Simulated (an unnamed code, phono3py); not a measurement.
# SrCl2 (Fm-3m): solver, mesh and scattering choices in phono3py, part 4 of 5

The second- and third-order constants of SrCl2 come from an earlier supercell run; what does phono3py make of them?

Measurements to reproduce:
- thermal conductivity 2.3 W/m/K near room temperature (given in “Predicting the lattice thermal conductivity of solids by solving the Boltzmann transport equation: AFLOW - AAPL an automated, accurate and efficient framework”, 2017, arXiv:1611.05481)

phono3py 4.10.0; DFT RPBE, scalar-relativistic, plane waves, PAW; phono3py on the unnamed code's force constants.

So far, κ at 300 K (W/m/K): step 2 (relaxation-time solution) 0.959; step 14 (boundary mean free path 0.03 micrometre) 0.788; step 15 (boundary mean free path 0.3 micrometre) 0.929; step 16 (q-mesh of the transport sums 11×11×11, solver LBTE) 0.918; step 17 (solver RTA with coherences (SMM19)) 1.20.

## (18) Gaussian smearing, third order supercell 2×2×2, supercell 4×4×4

A Gaussian replaces the tetrahedron method for energy conservation; its width must match the mesh.

Input file phono3py.yaml:

```yaml
phono3py:
  version: "4.10.0"
  frequency_unit_conversion_factor: 15.633302
  symmetry_tolerance: 1.00000e-05

physical_unit:
  atomic_mass: "AMU"
  length: "angstrom"

space_group:
  type: "Fm-3m"
  number: 225
  Hall_symbol: "-F 4 2 3"

primitive_matrix:
- [  1.000000000000000,  0.000000000000000,  0.000000000000000 ]
- [  0.000000000000000,  1.000000000000000,  0.000000000000000 ]
- [  0.000000000000000,  0.000000000000000,  1.000000000000000 ]

supercell_matrix:
- [   2,   0,   0 ]
- [   0,   2,   0 ]
- [   0,   0,   2 ]

# [primitive_cell block left out]
unit_cell:
  lattice:
  - [     0.000000000000000,     3.590749273500000,     3.590749273500000 ] # a
  - [     3.590749273500000,     0.000000000000000,     3.590749273500000 ] # b
  - [     3.590749273500000,     3.590749273500000,     0.000000000000000 ] # c
  points:
  - symbol: Sr # 1
    coordinates: [  0.000000000000000,  0.000000000000000,  0.000000000000000 ]
    mass: 87.620000
    reduced_to: 1
  - symbol: Cl # 2
    coordinates: [  0.250000000000000,  0.250000000000000,  0.250000000000000 ]
    mass: 35.450000
    reduced_to: 2
  - symbol: Cl # 3
    coordinates: [  0.750000000000000,  0.750000000000000,  0.750000000000000 ]
    mass: 35.450000
    reduced_to: 3

# [supercell block left out]
phonon_supercell_matrix:
- [   4,   0,   0 ]
- [   0,   4,   0 ]
- [   0,   0,   4 ]

# [phonon_primitive_cell block left out]
# [phonon_supercell block left out]
nac:
  born_effective_charge:
  - # 1 (Sr)
    - [  2.511764927721853,  0.000000000000000,  0.000000000000000 ]
    - [  0.000000000000000,  2.511764927721853,  0.000000000000000 ]
    - [  0.000000000000000,  0.000000000000000,  2.511764927721853 ]
  - # 2 (Cl)
    - [ -1.255882463860927,  0.000000000000000,  0.000000000000000 ]
    - [  0.000000000000000, -1.255882463860927,  0.000000000000000 ]
    - [  0.000000000000000,  0.000000000000000, -1.255882463860927 ]
  - # 3 (Cl)
    - [ -1.255882463860927,  0.000000000000000,  0.000000000000000 ]
    - [  0.000000000000000, -1.255882463860927,  0.000000000000000 ]
    - [  0.000000000000000,  0.000000000000000, -1.255882463860927 ]
  dielectric_constant:
    - [  2.743242472506736,  0.000000000000000,  0.000000000000000 ]
    - [  0.000000000000000,  2.743242472506736,  0.000000000000000 ]
    - [  0.000000000000000,  0.000000000000000,  2.743242472506736 ]
  unit_conversion_factor: 14.399645
```

Command:

```console
> phono3py phono3py.yaml --mesh 15 15 15 --br --isotope --sigma 0.01 --ts 100 300 600
```

Log:

```text
[banner, memory and clock lines left out]
Rust backend (phonors) using rayon (4 threads).
Running in phono3py.load mode.
Spglib version 2.8.0
----------------------------- General settings -----------------------------
Run mode: conductivity-RTA
HDF5 data compression filter: gzip
Crystal structure was read from "phono3py.yaml".
Supercell (dim): [2 2 2]
Phonon supercell (dim-fc2): [4 4 4]
Primitive matrix:
  [1. 0. 0.]
  [0. 1. 0.]
  [0. 0. 1.]
Spacegroup: Fm-3m (225)
Use -v option to watch primitive cell, unit cell, and supercell structures.
NAC parameters were read from "phono3py.yaml".
fc3 was read from "fc3.hdf5".
fc2 was read from "fc2.hdf5".
----------------------------- Force constants ------------------------------
Max drift of fc3: -0.00000000 (xzx) -0.00000000 (xzx) -0.00000000 (xxz)
Max drift of fc2: 0.00000000 (zz) 0.00000000 (zz)
--------------------------- Calculation settings ---------------------------
Non-analytical term correction (NAC): True
NAC unit conversion factor:  14.39964
BZ integration: Smearing=0.01
Temperature:  100.0  300.0  600.0
Cutoff frequency: 0.01
Mesh sampling: [ 15 15 15 ]
Generating grid system ... [ 15 15 15 ]
fc3-r2q-transformation over three atoms: True
--------------------------- Phonon calculations ----------------------------
  PRB 50, 13035(R) (1994), PRB 55, 10355 (1997)
  G-cutoff distance: 0.92, Number of G-points: 307, Lambda: 0.16
Running harmonic phonon calculations...
-------------------- Lattice thermal conductivity (RTA) --------------------
Running heat capacity calculations...
Running velocity calculations...
Running isotope scattering calculations sigma=0.01...
======================= Grid point 0 (1/120) =======================
q-point: ( 0.00  0.00  0.00)
Boundary mean free path (millimeter): 1000.000
Mass variance parameters: 6.10e-05 5.83e-04 5.83e-04
Number of triplets: 120
Frequency     group velocity (x, y, z)     |gv|
   0.000   (   0.000    0.000    0.000)    0.000
   0.000   (   0.000    0.000    0.000)    0.000
   0.000   (   0.000    0.000    0.000)    0.000
   3.209   (   0.000    0.000    0.000)    0.000
   3.209   (   0.000    0.000    0.000)    0.000
   3.209   (   0.000    0.000    0.000)    0.000
   4.769   (   0.000    0.000    0.000)    0.000
   4.769   (   0.000    0.000    0.000)    0.000
   4.769   (   0.000    0.000    0.000)    0.000
======================= Grid point 1 (2/120) =======================
q-point: ( 0.07  0.00  0.00)
Boundary mean free path (millimeter): 1000.000
Mass variance parameters: 6.10e-05 5.83e-04 5.83e-04
Number of triplets: 344
Frequency     group velocity (x, y, z)     |gv|
   0.389   ( -13.795   13.795   13.795)   23.894
   0.389   ( -13.795   13.795   13.795)   23.894
   0.583   ( -20.707   20.707   20.707)   35.865
   3.219   (  -0.677    0.677    0.677)    1.172
   3.219   (  -0.677    0.677    0.677)    1.172
   4.754   (   1.119   -1.119   -1.119)    1.938
   4.754   (   1.119   -1.119   -1.119)    1.938
[...]
[117 grid points left out]
======================= Grid point 802 (120/120) =======================
q-point: (-0.27  0.47  0.20)
Boundary mean free path (millimeter): 1000.000
Mass variance parameters: 6.10e-05 5.83e-04 5.83e-04
Number of triplets: 904
Frequency     group velocity (x, y, z)     |gv|
[...]
1.920   ( -12.711   -7.221    0.000)   14.619
   2.027   (   2.004    0.346   -0.000)    2.034
   2.977   (  -0.742   21.497   -0.000)   21.510
   3.166   (   1.473  -19.849    0.000)   19.904
   3.831   (   0.667   26.884   -0.000)   26.893
   4.090   (  -2.201  -25.459    0.000)   25.554
   5.208   (   2.230    2.267   -0.000)    3.180
   5.548   (   1.182   -1.843    0.000)    2.190
=================== End of collection of collisions ===================
----------- Thermal conductivity (W/m-k) for sigma=0.01 -----------
#  T(K)        xx         yy         zz         yz         xz         xy
  100.0       2.902      2.902      2.902     -0.000     -0.000      0.000
  300.0       0.957      0.957      0.957     -0.000     -0.000      0.000
  600.0       0.479      0.479      0.479     -0.000     -0.000      0.000

Thermal conductivity related properties and sigma 0.01
were written into "kappa-m151515-s0.01.hdf5".
Summary of calculation was written in "phono3py.yaml".
```

Elapsed: 7.2 s, on 4 threads of Arm Neoverse V1, shared host; peak memory 0.26 GiB; 24 s of CPU time.

This step gave:

```yaml
kappa_at_300_k: 0.9569 W/m/K
kappa_xx_yy_zz_at_300_k: 0.9569, 0.9569, 0.9569 W/m/K
```

W/m/K. Kappa, by row:

```csv
T (K),xx,yy,zz,yz,xz,xy
100,2.902,2.902,2.902,0,0,0
300,0.9569,0.9569,0.9569,0,0,0
600,0.4789,0.4789,0.4789,0,0,0
```

With a width of 0.01 THz κ at 300 K is 0.957 W/(m K), -0.2 % from the tetrahedron value.

## (19) Gaussian smearing, third order supercell 2×2×2, supercell 4×4×4 (run 2)

A Gaussian replaces the tetrahedron method for energy conservation; its width must match the mesh.

phono3py.yaml is that of step 18.

Command:

```console
> phono3py phono3py.yaml --mesh 15 15 15 --br --isotope --sigma 0.1 --ts 100 300 600
```

Log:

```text
[banner, memory and clock lines left out]
Rust backend (phonors) using rayon (4 threads).
Running in phono3py.load mode.
Spglib version 2.8.0
----------------------------- General settings -----------------------------
Run mode: conductivity-RTA
HDF5 data compression filter: gzip
Crystal structure was read from "phono3py.yaml".
Supercell (dim): [2 2 2]
Phonon supercell (dim-fc2): [4 4 4]
Primitive matrix:
  [1. 0. 0.]
  [0. 1. 0.]
  [0. 0. 1.]
Spacegroup: Fm-3m (225)
Use -v option to watch primitive cell, unit cell, and supercell structures.
[...]
5.208   (   2.230    2.267   -0.000)    3.180
   5.548   (   1.182   -1.843    0.000)    2.190
=================== End of collection of collisions ===================
----------- Thermal conductivity (W/m-k) for sigma=0.1 -----------
#  T(K)        xx         yy         zz         yz         xz         xy
  100.0       2.879      2.879      2.879     -0.000     -0.000      0.000
  300.0       0.950      0.950      0.950     -0.000     -0.000      0.000
  600.0       0.475      0.475      0.475     -0.000     -0.000      0.000

Thermal conductivity related properties and sigma 0.1
were written into "kappa-m151515-s0.1.hdf5".
Summary of calculation was written in "phono3py.yaml".
```

The job ended after 7.3 s (4 threads; peak memory 0.26 GiB; 24 s of CPU time).

Numbers from this step:

```
κ at 300 K            : 0.9501 W/m/K
κ xx, yy, zz at 300 K : 0.9501, 0.9501, 0.9501 W/m/K
```

W/m/K. Kappa, by row:

```csv
T (K),xx,yy,zz,yz,xz,xy
100,2.879,2.879,2.879,0,0,0
300,0.9501,0.9501,0.9501,0,0,0
600,0.4754,0.4754,0.4754,0,0,0
```

With a width of 0.1 THz κ at 300 K is 0.950 W/(m K), -0.9 % from the tetrahedron value.

## (20) Two-phonon phase space, third order supercell 2×2×2, supercell 4×4×4

The two-phonon density of states counts the channels open to a mode, without matrix elements.

phono3py.yaml is that of step 19.

Command:

```console
> phono3py phono3py.yaml --mesh 17 17 17 --jdos --gp 0 --num-freq-points 80
```

Log:

```text
[banner, memory and clock lines left out]
Rust backend (phonors) using rayon (4 threads).
Running in phono3py.load mode.
Spglib version 2.8.0
----------------------------- General settings -----------------------------
Run mode: jdos
HDF5 data compression filter: gzip
Crystal structure was read from "phono3py.yaml".
Supercell (dim): [2 2 2]
Phonon supercell (dim-fc2): [4 4 4]
Primitive matrix:
  [1. 0. 0.]
  [0. 1. 0.]
  [0. 0. 1.]
Spacegroup: Fm-3m (225)
Use -v option to watch primitive cell, unit cell, and supercell structures.
NAC parameters were read from "phono3py.yaml".
fc3 was read from "fc3.hdf5".
fc2 was read from "fc2.hdf5".
----------------------------- Force constants ------------------------------
Max drift of fc3: -0.00000000 (xzx) -0.00000000 (xzx) -0.00000000 (xxz)
Max drift of fc2: 0.00000000 (zz) 0.00000000 (zz)
--------------------------- Calculation settings ---------------------------
Non-analytical term correction (NAC): True
NAC unit conversion factor:  14.39964
BZ integration: Tetrahedron-method
Cutoff frequency: 0.01
Number of frequency sampling points: 80
Mesh sampling: [ 17 17 17 ]
Generating grid system ... [ 17 17 17 ]
  PRB 50, 13035(R) (1994), PRB 55, 10355 (1997)
  G-cutoff distance: 0.92, Number of G-points: 307, Lambda: 0.16
--------------------------------- Joint DOS ---------------------------------
Running harmonic phonon calculations...
======================= Grid point 0 (1/1) =======================
q-point: ( 0.00  0.00  0.00)
Number of triplets: 165
Frequency
   0.000
   0.000
   0.000
   3.209
   3.209
   3.209
   4.769
   4.769
   4.769
Tetrahedron method is used.
Calculations at 80 frequency points are divided into 8 batches.
1/8: [ 1  2  3  4  5  6  7  8  9 10]
2/8: [11 12 13 14 15 16 17 18 19 20]
3/8: [21 22 23 24 25 26 27 28 29 30]
4/8: [31 32 33 34 35 36 37 38 39 40]
5/8: [41 42 43 44 45 46 47 48 49 50]
6/8: [51 52 53 54 55 56 57 58 59 60]
7/8: [61 62 63 64 65 66 67 68 69 70]
8/8: [71 72 73 74 75 76 77 78 79 80]
JDOS is written into "jdos-m171717-g0.dat".
```

Wall time 1.3 s (4 threads); peak memory 0.26 GiB.

Table of joint density of states at Gamma by frequency; read off at these points:

```csv
frequency (THz),absorption class (1/THz),decay class (1/THz)
0.00,0,0
0.31,23.5,0.00599
0.47,24.9,0.0137
0.63,21.2,0.0429
0.94,31.5,0.105
1.42,24.4,0.217
1.73,18.5,0.327
1.89,22.7,0.392
2.04,21.2,0.475
2.36,16.4,0.652
2.67,14.0,0.937
2.99,12.4,1.36
3.15,14.7,1.71
3.30,10.1,2.52
3.62,8.88,6.20
4.09,2.97,6.93
4.40,1.48,9.70
4.72,0.709,11.5
5.03,0.469,9.16
5.35,0.290,11.3
5.66,0.137,14.3
5.98,0,14.2
6.45,0,16.0
6.76,0,14.4
7.08,0,18.6
7.39,0,14.9
7.71,0,15.6
8.02,0,18.1
8.34,0,12.7
8.81,0,8.57
9.12,0,8.87
9.44,0,6.25
9.75,0,5.71
10.07,0,3.26
10.38,0,4.20
10.69,0,6.07
11.01,0,1.07
11.48,0,0.687
11.80,0,0.254
12.11,0,0.136
12.42,0,0
```

The most distinct maxima of the joint density of states at Gamma (absorption class) lie at 0.94 and 1.89 THz, the highest at 0.94 THz.

## (21) Without the dipole term, third order supercell 2×2×2, supercell 4×4×4

Dropping the dipole term tests how much its part of the interpolation matters for κ.

phono3py.yaml is that of step 20.

Command:

```console
> phono3py phono3py.yaml --mesh 15 15 15 --br --isotope --nonac --ts 100 300 600
```

Log:

```text
Rust backend (phonors) using rayon (4 threads).
Running in phono3py.load mode.
Spglib version 2.8.0
----------------------------- General settings -----------------------------
Run mode: conductivity-RTA
HDF5 data compression filter: gzip
Crystal structure was read from "phono3py.yaml".
Supercell (dim): [2 2 2]
Phonon supercell (dim-fc2): [4 4 4]
Primitive matrix:
  [1. 0. 0.]
  [0. 1. 0.]
  [0. 0. 1.]
Spacegroup: Fm-3m (225)
Use -v option to watch primitive cell, unit cell, and supercell structures.
fc3 was read from "fc3.hdf5".
fc2 was read from "fc2.hdf5".
----------------------------- Force constants ------------------------------
Max drift of fc3: -0.00000000 (xzx) -0.00000000 (xzx) -0.00000000 (xxz)
Max drift of fc2: 0.00000000 (zz) 0.00000000 (zz)
--------------------------- Calculation settings ---------------------------
BZ integration: Tetrahedron-method
Temperature:  100.0  300.0  600.0
Cutoff frequency: 0.01
Mesh sampling: [ 15 15 15 ]
Generating grid system ... [ 15 15 15 ]
fc3-r2q-transformation over three atoms: True
--------------------------- Phonon calculations ----------------------------
Running harmonic phonon calculations...
-------------------- Lattice thermal conductivity (RTA) --------------------
Running heat capacity calculations...
Running velocity calculations...
Running isotope scattering calculations with tetrahedron method...
======================= Grid point 0 (1/120) =======================
q-point: ( 0.00  0.00  0.00)
Boundary mean free path (millimeter): 1000.000
Mass variance parameters: 6.10e-05 5.83e-04 5.83e-04
Number of triplets: 120
Frequency     group velocity (x, y, z)     |gv|
  -0.000   (   0.000    0.000    0.000)    0.000
  -0.000   (   0.000    0.000    0.000)    0.000
  -0.000   (   0.000    0.000    0.000)    0.000
   3.209   (   0.000    0.000    0.000)    0.000
   3.209   (   0.000    0.000    0.000)    0.000
   3.209   (   0.000    0.000    0.000)    0.000
   4.769   (   0.000    0.000    0.000)    0.000
   4.769   (   0.000    0.000    0.000)    0.000
   4.769   (   0.000    0.000    0.000)    0.000
======================= Grid point 1 (2/120) =======================
q-point: ( 0.07  0.00  0.00)
Boundary mean free path (millimeter): 1000.000
Mass variance parameters: 6.10e-05 5.83e-04 5.83e-04
Number of triplets: 344
Frequency     group velocity (x, y, z)     |gv|
   0.381   ( -13.577   13.577   13.577)   23.516
   0.381   ( -13.577   13.577   13.577)   23.516
   0.594   ( -21.022   21.022   21.022)   36.411
   3.229   (  -1.311    1.311    1.311)    2.270
   3.229   (  -1.311    1.311    1.311)    2.270
   3.649   ( -28.089   28.089   28.089)   48.652
   4.752   (   1.230   -1.230   -1.230)    2.131
[...]
[117 grid points left out]
======================= Grid point 802 (120/120) =======================
q-point: (-0.27  0.47  0.20)
Boundary mean free path (millimeter): 1000.000
Mass variance parameters: 6.10e-05 5.83e-04 5.83e-04
Number of triplets: 904
Frequency     group velocity (x, y, z)     |gv|
[...]
1.927   ( -13.439   -8.437    0.000)   15.867
   2.031   (   1.294   -0.251   -0.000)    1.318
   2.985   (   0.374   18.925   -0.000)   18.929
   3.150   (   2.447  -17.984    0.000)   18.150
   3.835   (   0.426   26.433   -0.000)   26.436
   4.085   (  -1.841  -24.856    0.000)   24.924
   5.207   (   2.717    1.633   -0.000)    3.170
   5.544   (   1.724   -1.262   -0.000)    2.137
=================== End of collection of collisions ===================
----------- Thermal conductivity (W/m-k) with tetrahedron method -----------
#  T(K)        xx         yy         zz         yz         xz         xy
  100.0       2.859      2.859      2.859     -0.000     -0.000      0.000
  300.0       0.952      0.952      0.952     -0.000     -0.000      0.000
  600.0       0.477      0.477      0.477     -0.000     -0.000      0.000

Thermal conductivity related properties were written into
"kappa-m151515.hdf5".
Summary of calculation was written in "phono3py.yaml".
```

It took 11 s on 4 threads; peak memory 0.26 GiB.

Numbers from this step:

```
κ at 300 K            : 0.9516 W/m/K
κ xx, yy, zz at 300 K : 0.9516, 0.9516, 0.9516 W/m/K
```

W/m/K. Kappa, by row:

```csv
T (K),xx,yy,zz,yz,xz,xy
100,2.859,2.859,2.859,0,0,0
300,0.9516,0.9516,0.9516,0,0,0
600,0.4767,0.4767,0.4767,0,0,0
```

κ at 300 K goes from 0.959 to 0.952 W/(m K). Only the interpolation between the solved wavevectors changes, and the fewer these are, the more it matters.

(Continued in part 5 of 5.)

[Logs are printed without paths, hosts, clocks, repeated set-up lines and the standing remarks that a program may print on its own settings, such as how far it seeks lower states.]

[Hosts, paths, dates, database ids (printed as entryN), source tags and the programs' standing remarks are cut or masked in the printed files.]

[A step with changed settings may run another functional than the one named; its input shows which.]

[Pressures of single members of a volume series are the stress at the run's cutoff; with an incomplete basis they can lie off −dE/dV of the same runs, and they are not shown converged.]
